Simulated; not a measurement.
**Charge state 0 of H_i (bond centre, by Se) in Al2Se3 (Cc)**

One charge state (0) of a hydrogen interstitial in Al2Se3 (Cc), run in a cell of 40 host atoms with 1 H put in.

Calculated with an electronic-structure code; plane-wave PAW DFT, PBEsol; relaxation and single points of a defect supercell.

**1. The starting structure**

The cell holds 41 atoms: 16 Al, 24 Se and 1 H. Cell: a = 9.927 Å, b = 10.085 Å, c = 13.456 Å, α = 47.3°, β = 89.6°, γ = 84.5°. It derives from Al2Se3 (space group Cc). Nearest the centre at fractional (0.111, 0.829, 0.402): H41 at 0.00 Å, Al9 at 1.20 Å, Se33 at 1.23 Å, Al13 at 2.94 Å, Se40 at 3.02 Å, Se18 at 3.03 Å, Al1 at 3.04 Å, Se27 at 3.04 Å.

Known beforehand: the electronic dielectric constant, principal values (6.18, 6.31, 6.52), and the static one, principal values (8.19, 8.81, 12.78), computed on the host (DFPT, PBEsol).

The cell's shortest repeat is 9.9 Å.

Spin is on, and the cell's moment is fixed at 1 μB.

**2. Relaxing the atoms, PBEsol**

The atoms start from small random displacements. Forces are taken at one point at (¼, ¼, ¼). The electron count is odd, so at least one spin is unpaired; this run locks the moment at 1 μB.

The input, q0_M1.relax/input.yaml:

```yaml
crystal:
  lattice:
    - [-3.76985379, 6.70194913, 6.27891966]
    - [7.89843507, 0.0, 6.27018647]
    - [11.66828885, 6.70194913, -0.00873319]
  atoms:
    - { symbol: Al, position: [0.15875802, 0.71339016, 0.24542639] }
    - { symbol: Al, position: [0.15875802, 0.71339016, 0.74542639] }
    - { symbol: Al, position: [0.65875802, 0.21339016, 0.24542639] }
    - { symbol: Al, position: [0.65875802, 0.21339016, 0.74542639] }
    - { symbol: Al, position: [0.00457361, 0.36757457, 0.09124198] }
    - { symbol: Al, position: [0.00457361, 0.36757457, 0.59124198] }
    - { symbol: Al, position: [0.50457361, 0.86757457, 0.09124198] }
    - { symbol: Al, position: [0.50457361, 0.86757457, 0.59124198] }
    - { symbol: Al, position: [0.00906318, 0.8754258, 0.42466552] }
    - { symbol: Al, position: [0.00906318, 0.8754258, 0.92466552] }
    - { symbol: Al, position: [0.50906318, 0.3754258, 0.42466552] }
    - { symbol: Al, position: [0.50906318, 0.3754258, 0.92466552] }
    - { symbol: Al, position: [0.32533448, 0.0591545, 0.24093682] }
    - { symbol: Al, position: [0.32533448, 0.0591545, 0.74093682] }
    - { symbol: Al, position: [0.82533448, 0.5591545, 0.24093682] }
    - { symbol: Al, position: [0.82533448, 0.5591545, 0.74093682] }
    - { symbol: Se, position: [0.04462895, 0.96779484, 0.03949166] }
    - { symbol: Se, position: [0.04462895, 0.96779484, 0.53949166] }
    - { symbol: Se, position: [0.54462895, 0.46779484, 0.03949166] }
    - { symbol: Se, position: [0.54462895, 0.46779484, 0.53949166] }
    - { symbol: Se, position: [0.21050834, 0.30191545, 0.20537105] }
    - { symbol: Se, position: [0.21050834, 0.30191545, 0.70537105] }
    - { symbol: Se, position: [0.71050834, 0.80191545, 0.20537105] }
    - { symbol: Se, position: [0.71050834, 0.80191545, 0.70537105] }
    - { symbol: Se, position: [0.37179351, 0.61335278, 0.20921162] }
    - { symbol: Se, position: [0.37179351, 0.61335278, 0.70921162] }
    - { symbol: Se, position: [0.87179351, 0.11335278, 0.20921162] }
    - { symbol: Se, position: [0.87179351, 0.11335278, 0.70921162] }
    - { symbol: Se, position: [0.04078838, 0.44435791, 0.37820649] }
    - { symbol: Se, position: [0.04078838, 0.44435791, 0.87820649] }
    - { symbol: Se, position: [0.54078838, 0.94435791, 0.37820649] }
    - { symbol: Se, position: [0.54078838, 0.94435791, 0.87820649] }
    - { symbol: Se, position: [0.21747768, 0.77831608, 0.38302616] }
    - { symbol: Se, position: [0.21747768, 0.77831608, 0.88302616] }
    - { symbol: Se, position: [0.71747768, 0.27831608, 0.38302616] }
    - { symbol: Se, position: [0.71747768, 0.27831608, 0.88302616] }
    - { symbol: Se, position: [0.36697384, 0.12881992, 0.03252232] }
    - { symbol: Se, position: [0.36697384, 0.12881992, 0.53252232] }
    - { symbol: Se, position: [0.86697384, 0.62881992, 0.03252232] }
    - { symbol: Se, position: [0.86697384, 0.62881992, 0.53252232] }
  supercell: [1, 1, 1]
  defects:
    - { interstitial: { symbol: H, position: [0.110909, 0.829314, 0.40158] } }
basis:
  ecutwfc: 420
  xc_grid: 2
hamiltonian:
  xc: pbesol
kpoints:
  mp_grid: { grid: [1, 1, 1], shift: [0.25, 0.25, 0.25] }
magnetization:
  spin_polarized: true
  initial_magnetization: 1
  spin_locking: { lock_magnetization: hard }
scf:
  occupations: { method: fixed }
  max_iter: 80
output:
  forces: true
  charged_corrections:
    epsilon: [[6.2, 0.0, -0.07], [0.0, 6.31, 0.0], [-0.07, 0.0, 6.5]]
    static_epsilon: [[8.77, 0.0, -1.53], [0.0, 8.81, 0.0], [-1.53, 0.0, 12.2]]
relax:
  f_tol: 0.02
  max_steps: 80
  random_displacement: { seed: 6949 }
checkpoint:
  write: "../q0_M1.relax.run"
  compress: false
  write_wavefunctions: true
  write_every: 100000
```

Launch:

```bash
$ dft run input.yaml --threads 4 --pin off --max-ram 6594MiB --backend cpu --events-out ev --progress --plain --runs-dir out
```

Numbers of over 12 decimals in the logs are rounded to 6 here.

The program printed:

```text
[... repeated set-up lines and file paths are left out, and long positions are rounded to six places ...]
Engine: dft, aarch64-unknown-linux-gnu
Pseudopotentials: kind: paw
Pseudopotential: Al, paw, valence charge 3, recommended cutoff 420 eV (normal), Al.paw
Pseudopotential: Se, paw, valence charge 16, recommended cutoff 420 eV (normal), Se.paw
Pseudopotential: H, paw, valence charge 1, recommended cutoff 420 eV (normal), H.paw
Functional definition: PBEsol
  exchange = pbesol_x
  correlation = pbesol_c
Crystal: 41 atoms, lattice volume = 981.585 Å³
Basis set: ecut = 420 eV, 19191 PW (Γ), exchange–correlation on 144×144×180 points (8 copies of the dense FFT grid, shifted against one another)
Bands: 261, of which v1, the nominal top of the filled ones, is band 217 counted from 1 (216 counted from 0)
Symmetry: 1 space group operations
k-points: 1
Non-local potential: Al, projectors of the file, l = 0: 2, l = 1: 2, l = 2: 1
Non-local potential: Se, projectors of the file, l = 0: 2, l = 1: 2, l = 2: 3, l = 3: 1
Non-local potential: H, projectors of the file, l = 0: 2, l = 1: 1
PAW form: soft (Blöchl's): semilocal exchange-correlation on the pseudo side does not see the compensation charge
PAW frozen core: Al, regenerated for the run's functional, and the local potential with it (the file was generated under x = pbe(κ = 0.804, μ = 0.219515), c = pbe(β = 0.066725))
PAW frozen core: Se, regenerated for the run's functional, and the local potential with it (the file was generated under x = pbe(κ = 0.804, μ = 0.219515), c = pbe(β = 0.066725))
PAW one-centre angular grid: Al, 110 points (default); XC on 64 Gauss nodes
PAW one-centre angular grid: Se, 590 points (default); XC on 64 Gauss nodes
PAW one-centre angular grid: H, 110 points (default); XC on 64 Gauss nodes
Initial density: superposition of atomic densities (chi_scale 0.1, normalization cell, long waves kept (reshape's long-wave potential 0.03 eV rms))
Starting moments: Σ|m| = 1 μB on 41 of 41 sites
Initial wavefunctions: pseudopotential atomic-orbital guess
Functional: x = pbesol(κ = 0.804, μ = 0.123457), c = pbesol(β = 0.046)
iter 1 solved again at ethr=3.07e-3 eV; its pass at ethr=3.10e-3 eV (dr2=1.33e1 eV) is discarded
SCF iter   1: F=—  HF=-138615.753872 eV  |F-HF|=—  |Δ(HF+E_count)|=         —  Δρ=1.75e-2 (↑1.74e-2 ↓1.75e-2)  dr2=1.33e1  dr2_m=4.29e-2  M=1.000 μB ∫|m|=1.017 μB  β_m=0.30  ethr=3.07e-3  ⟨swp⟩=1.0  Hψ=2184  notcnv=0  defer=72
preconditioner: auto → Resta (q_TF=auto, 2.380 Å⁻¹)  ε∞=3.9  [insulator: Δε(μ)=0.187 eV  Ē_g=9.554 eV  n_scr=222 (ndim 8)  ℏωp=16.4 eV  f_vac=0.000  ε∞_Penn≈3.9]
spin=Collinear: Resta preconditioning applied to the charge; magnetization (m = ρ↑ − ρ↓) channel mixes plain (no charge-response kernel on spin).
SCF iter   2: F=—  HF=-138613.907166 eV  |F-HF|=—  |Δ(HF+E_count)|=    1.85e0  Δρ=1.28e-2 (↑1.26e-2 ↓1.28e-2)  dr2=6.82e0  dr2_m=2.09e-2  M=1.000 μB ∫|m|=1.019 μB  β_m=0.65  ethr=3.07e-3  ⟨swp⟩=2.0  Hψ=598  notcnv=0  defer=77
SCF iter   3: F=—  HF=-138611.987270 eV  |F-HF|=—  |Δ(HF+E_count)|=    1.92e0  Δρ=1.70e-3 (↑1.70e-3 ↓1.70e-3)  dr2=1.25e-1  dr2_m=3.34e-4  M=1.000 μB ∫|m|=1.061 μB  β_m=0.67  ethr=1.58e-3  ⟨swp⟩=3.0  Hψ=663  notcnv=0  defer=83
SCF iter   4: F=—  HF=-138611.978236 eV  |F-HF|=—  |Δ(HF+E_count)|=   9.03e-3  Δρ=7.29e-4 (↑7.29e-4 ↓7.10e-4)  dr2=1.95e-2  dr2_m=6.85e-5  M=1.000 μB ∫|m|=1.069 μB  β_m=0.73  ethr=2.89e-5  ⟨swp⟩=2.0  Hψ=1017  notcnv=0  defer=85
SCF iter   5: F=—  HF=-138611.985137 eV  |F-HF|=—  |Δ(HF+E_count)|=   6.90e-3  Δρ=1.94e-4 (↑1.94e-4 ↓1.92e-4)  dr2=2.22e-3  dr2_m=2.74e-6  M=1.000 μB ∫|m|=1.072 μB  β_m=0.82  ethr=4.51e-6  ⟨swp⟩=2.0  Hψ=725  notcnv=0  defer=85
SCF iter   6: F=—  HF=-138611.987094 eV  |F-HF|=—  |Δ(HF+E_count)|=   1.96e-3  Δρ=7.84e-5 (↑7.84e-5 ↓7.33e-5)  dr2=3.33e-4  dr2_m=1.17e-6  M=1.000 μB ∫|m|=1.073 μB  β_m=0.88  ethr=5.13e-7  ⟨swp⟩=2.0  Hψ=885  notcnv=0  defer=85
SCF iter   7: F=—  HF=-138611.987368 eV  |F-HF|=—  |Δ(HF+E_count)|=   2.74e-4  Δρ=2.27e-5 (↑2.27e-5 ↓2.10e-5)  dr2=2.95e-5  dr2_m=1.91e-7  M=1.000 μB ∫|m|=1.073 μB  β_m=0.82  ethr=7.69e-8  ⟨swp⟩=2.0  Hψ=881  notcnv=0  defer=85
SCF iter   8: F=-138611.987373 eV  HF=-138611.987372 eV  |F-HF|=5.35e-7  |Δ(HF+E_count)|=   4.40e-6  Δρ=8.05e-6 (↑8.05e-6 ↓7.81e-6)  dr2=3.25e-6  dr2_m=1.35e-8  M=1.000 μB ∫|m|=1.073 μB  ethr=2.31e-9  ⟨swp⟩=4.0  Hψ=1758  notcnv=0
SCF 1 converged in 8 iterations: F = -138611.987373 eV  dr2 = 3.25e-6
  greatest PAW one-centre occupation: 1.000 electrons in one spin orbital (limit 2), on the Se atom at site 32 (counted from 0), in its partial waves of l = 2
relax step   1: F+E_penalty+E_count = -138611.98737266 eV  Δ(F+E_penalty+E_count) = +0.000e0 eV  max|allowed force component| = 2.400e1 eV/Å  Δτ_max = 0.0000 Å  (8 SCF iters, dr2 threshold 1.00e-5 eV, accepted)
[... the SCF cycles and remarks between the steps are left out from here to the last step ...]
relax step   2: F+E_penalty+E_count = -138617.32377980 eV  Δ(F+E_penalty+E_count) = -5.336e0 eV  max|allowed force component| = 8.734e0 eV/Å  Δτ_max = 0.1989 Å  (6 SCF iters, dr2 threshold 1.00e-4 eV, accepted)
relax step   3: F+E_penalty+E_count = -138618.99211890 eV  Δ(F+E_penalty+E_count) = -1.668e0 eV  max|allowed force component| = 3.267e0 eV/Å  Δτ_max = 0.1946 Å  (5 SCF iters, dr2 threshold 1.00e-4 eV, accepted)
relax step   4: F+E_penalty+E_count = -138619.51039204 eV  Δ(F+E_penalty+E_count) = -5.183e-1 eV  max|allowed force component| = 8.994e-1 eV/Å  Δτ_max = 0.1947 Å  (5 SCF iters, dr2 threshold 1.00e-4 eV, accepted)
relax step   5: F+E_penalty+E_count = -138619.54302591 eV  Δ(F+E_penalty+E_count) = -3.263e-2 eV  max|allowed force component| = 3.237e-1 eV/Å  Δτ_max = 0.2000 Å  (5 SCF iters, dr2 threshold 6.13e-5 eV, accepted)
relax step   6: F+E_penalty+E_count = -138619.62972739 eV  Δ(F+E_penalty+E_count) = -8.670e-2 eV  max|allowed force component| = 2.807e-1 eV/Å  Δτ_max = 0.1173 Å  (6 SCF iters, dr2 threshold 7.94e-6 eV, accepted)
relax step   7: F+E_penalty+E_count = -138619.63902297 eV  Δ(F+E_penalty+E_count) = -9.296e-3 eV  max|allowed force component| = 1.982e-1 eV/Å  Δτ_max = 0.0316 Å  (5 SCF iters, dr2 threshold 1.02e-5 eV, accepted)
relax step   8: F+E_penalty+E_count = -138619.63974055 eV  Δ(F+E_penalty+E_count) = -7.176e-4 eV  max|allowed force component| = 1.662e-1 eV/Å  Δτ_max = 0.0496 Å  (4 SCF iters, dr2 threshold 1.96e-5 eV, accepted)
relax step   9: F+E_penalty+E_count = -138619.64327591 eV  Δ(F+E_penalty+E_count) = -3.535e-3 eV  max|allowed force component| = 5.791e-2 eV/Å  Δτ_max = 0.0339 Å  (4 SCF iters, dr2 threshold 1.38e-5 eV, accepted)
relax step  10: F+E_penalty+E_count = -138619.64102407 eV  Δ(F+E_penalty+E_count) = +2.252e-3 eV  max|allowed force component| = 7.966e-2 eV/Å  Δτ_max = 0.0460 Å  (6 SCF iters, dr2 threshold 4.07e-7 eV, rejected (line search))
relax step  11: F+E_penalty+E_count = -138619.64378051 eV  Δ(F+E_penalty+E_count) = -5.046e-4 eV  max|allowed force component| = 2.060e-2 eV/Å  Δτ_max = 0.0230 Å  (7 SCF iters, accepted)
SCF iter   1: F=—  HF=-138619.643688 eV  |F-HF|=—  |Δ(HF+E_count)|=         —  Δρ=1.00e-4 (↑1.00e-4 ↓8.65e-5)  dr2=2.04e-4  dr2_m=1.22e-5  M=1.000 μB ∫|m|=1.080 μB  β_m=0.30  ethr=4.92e-7  ⟨swp⟩=4.5  Hψ=982  notcnv=0  defer=85
SCF iter   2: F=—  HF=-138619.643672 eV  |F-HF|=—  |Δ(HF+E_count)|=   1.56e-5  Δρ=7.37e-5 (↑7.37e-5 ↓6.29e-5)  dr2=1.11e-4  dr2_m=6.38e-6  M=1.000 μB ∫|m|=1.080 μB  β_m=0.65  ethr=4.71e-8  ⟨swp⟩=1.0  Hψ=580  notcnv=0  defer=72
SCF iter   3: F=—  HF=-138619.643657 eV  |F-HF|=—  |Δ(HF+E_count)|=   1.52e-5  Δρ=4.90e-6 (↑4.90e-6 ↓4.64e-6)  dr2=1.17e-6  dr2_m=1.02e-8  M=1.000 μB ∫|m|=1.080 μB  β_m=0.73  ethr=2.56e-8  ⟨swp⟩=2.0  Hψ=632  notcnv=0  defer=72
SCF iter   4: F=—  HF=-138619.643913 eV  |F-HF|=—  |Δ(HF+E_count)|=   2.56e-4  Δρ=1.88e-6 (↑1.88e-6 ↓1.86e-6)  dr2=1.58e-7  dr2_m=1.47e-9  M=1.000 μB ∫|m|=1.080 μB  β_m=0.73  ethr=2.31e-11  ⟨swp⟩=4.5  Hψ=1803  notcnv=0
SCF iter   5: F=-138619.643913 eV  HF=-138619.643913 eV  |F-HF|=8.41e-9  |Δ(HF+E_count)|=   1.45e-8  Δρ=7.20e-7 (↑7.20e-7 ↓6.99e-7)  dr2=2.53e-8  dr2_m=2.45e-10  M=1.000 μB ∫|m|=1.080 μB  ethr=2.31e-11  ⟨swp⟩=4.0  Hψ=1659  notcnv=0
SCF 12 converged in 5 iterations: F = -138619.643913 eV  dr2 = 2.53e-8
relax step  12: F+E_penalty+E_count = -138619.64391269 eV  Δ(F+E_penalty+E_count) = -1.322e-4 eV  max|allowed force component| = 5.611e-3 eV/Å  Δτ_max = 0.0095 Å  (5 SCF iters, accepted)
NSCF: frozen V_eff on 1 k-points
the band table was solved once a step of the walk had ended and its energy, with any forces and stress, was formed, with the checks that follow a solve (2034 applications of the Hamiltonian). They found nothing against the state; [...]
SCF converged after 5 iterations
Magnetization: 1.0000 μB (217.0000 up, 216.0000 down)
Absolute magnetization: 1.0628 μB (∫|ρ↑−ρ↓|, with the PAW one-centre terms)
Spin contamination: 0.0017 ħ² per cell (⟨S²⟩ above its minimum at these occupations)
Per-site moments (μB) at R_I (Å): [(-0.00011706, 0.957068), (0.000801742, 0.955431), (0.0030526, 0.954691), [... 38 left out ...]
Free energy (F): -138619.643913 eV
Harris-Foulkes:  -138619.643913 eV  (|F-HF|=8.41e-9)
Internal energy: -138619.643913 eV  (E = F + TS)
E sigma→0 (E₀):  -138619.643913 eV
Fermi energy:    6.392545 (↑ 6.392545, ↓ 5.840994) eV
--- Per-component energies (eV) ---
  E_band       = -9767.477940
  E_kinetic    = 3238.717617
  E_local      = -64850.576273  (includes V_loc(G=0)·N_el)
  E_nonlocal   = -14068.906711
  E_hartree    = 31782.326680
  E_xc         = -3122.023375
  E_vxc        = -2836.244088  (∫ρ·V_xc dr)
  E_paw        = -52095.356863  (= ΣΔE_a)
  E_vpaw       = 5184.894763  (= ΣTr[D̂ρ^β])
  E_aug_tail   = -0.015445  (compensation charges beyond the density's cutoff)
  E_ewald      = -39528.318578
  E_core_change = 24.509035  (= ΣΔE_core)
  E_smearing   = -0.000000  (= −TS)
  E_closure    = 0.000000  (closes the sum)
  Σ components = -138619.643913   (vs F -138619.643913, Δ=0.00e0)
--- Forces (eV/Å), atoms counted from 1 ---
  atom   1  Al     0.00146126    -0.00061422     0.00198651
  atom   2  Al     0.00046066    -0.00053337    -0.00094744
  [... 3 atoms left out ...]
  atom   6  Al     0.00218877     0.00206275    -0.00316074
  [... 2 atoms left out ...]
  atom   9  Al    -0.00098923     0.00447212    -0.00085154
  [... 3 atoms left out ...]
  atom  13  Al    -0.00037604     0.00072754     0.00129966
  [... 4 atoms left out ...]
  atom  18  Se    -0.00034069    -0.00085739    -0.00174300
  [... 2 atoms left out ...]
  atom  21  Se     0.00055558     0.00066664     0.00194008
  [... 5 atoms left out ...]
  atom  27  Se     0.00100680    -0.00106483    -0.00015788
  [... 5 atoms left out ...]
  atom  33  Se    -0.00020452     0.00561092    -0.00256086
  [... 6 atoms left out ...]
  atom  40  Se     0.00174952     0.00032882     0.00242197
  atom  41  H     -0.00014944    -0.00288758     0.00041499
  max |Σ_I F_I| component: 4.27e-5 eV/Å
--- Band table (eV) ---
  k-point 0 ↑: bands = ["-41.4668", "-41.4536", "-41.4524", "-41.4522", [... 253 left out ...] "11.3673", "11.4391", "11.4867", "11.5431"]
  k-point 0 ↓: bands = ["-41.4535", "-41.4524", "-41.4517", "-41.4502", [... 253 left out ...] "11.3917", "11.4600", "11.5078", "11.5638"]
--- Relaxed structure (12 steps of the walk, 11 accepted, 0 SCFs on fresh bases) ---
  F+E_penalty+E_count = -138619.64391269 eV   max|allowed force component| = 5.611e-3 eV/Å
  atoms:
    - { symbol: Al, position: [0.172648, 0.706378, 0.241615] }
    - { symbol: Al, position: [0.155675, 0.714692, 0.747785] }
    [... 3 atoms left out ...]
    - { symbol: Al, position: [0.005187, 0.374491, 0.590261] }
    [... 2 atoms left out ...]
    - { symbol: Al, position: [-0.023285, 0.894328, 0.434067] }
    [... 3 atoms left out ...]
    - { symbol: Al, position: [0.333918, 0.047622, 0.237607] }
    [... 4 atoms left out ...]
    - { symbol: Se, position: [0.034033, 0.976486, 0.551689] }
    [... 2 atoms left out ...]
    - { symbol: Se, position: [0.206586, 0.270006, 0.221159] }
    [... 5 atoms left out ...]
    - { symbol: Se, position: [0.861121, 0.119756, 0.206442] }
    [... 5 atoms left out ...]
    - { symbol: Se, position: [0.274579, 0.739373, 0.384364] }
    [... 6 atoms left out ...]
    - { symbol: Se, position: [0.858167, 0.627409, 0.537435] }
    - { symbol: H, position: [0.114911, 0.831376, 0.394663] }
```

Elapsed: 3.4 min, on 4 threads of Arm Neoverse V2, shared host; peak memory 2.9 GiB.

Step by step:

```tsv
step	energy less that of the first step (eV)	largest force component (eV/Å)
1	0.0000	23.9997
2	-5.3364	8.7336
3	-7.0047	3.2675
4	-7.5230	0.8994
5	-7.5557	0.3237
6	-7.6424	0.2807
7	-7.6516	0.1982
8	-7.6524	0.1662
9	-7.6559	0.0579
10	-7.6537	0.0797
11	-7.6564	0.0206
12	-7.6565	0.0056
```

Relaxation step 10 was tried and not accepted.

The atoms that moved most (Å, from the sites as typed, ahead of the random displacement, the mean shift of all atoms taken out):

```tsv
atom	dx	dy	dz	length
Se33	-0.498	0.393	0.111	0.644
Al9	0.390	-0.152	-0.088	0.428
Se18	0.260	0.012	-0.015	0.261
Se21	-0.044	0.081	-0.228	0.246
Se25	-0.194	0.000	-0.011	0.195
Al1	-0.143	0.069	0.040	0.164
Al13	-0.153	0.037	-0.021	0.159
Se20	-0.088	0.052	0.082	0.131
```

The largest force component ends at 0.0056 eV/Å, within the tolerance of 0.02 eV/Å. The energy fell by 7.66 eV, counted from the randomly displaced start.

Neighbours of H41 at the end:

```tsv
atom	distance (Å)
Al9	1.687
Se33	1.812
Al13	2.923
Al1	3.087
Se27	3.146
Se40	3.161
Se18	3.347
Se21	3.545
```

(Part 1 of 2 ends here.)

[Logs are printed without paths, hosts, clocks, repeated set-up lines and the standing remarks that a program may print on its own settings, such as how far it seeks lower states.]

[Hosts, paths, dates, database ids (printed as entryN), source tags and the programs' standing remarks are cut or masked in the printed files.]

[A defect's name tells the site on which it was built; relaxed atoms can leave that site.]

[For some hosts the program warned that the k-mesh of the response run may be too coarse for force constants and the static dielectric constant; such warnings are not shown here.]
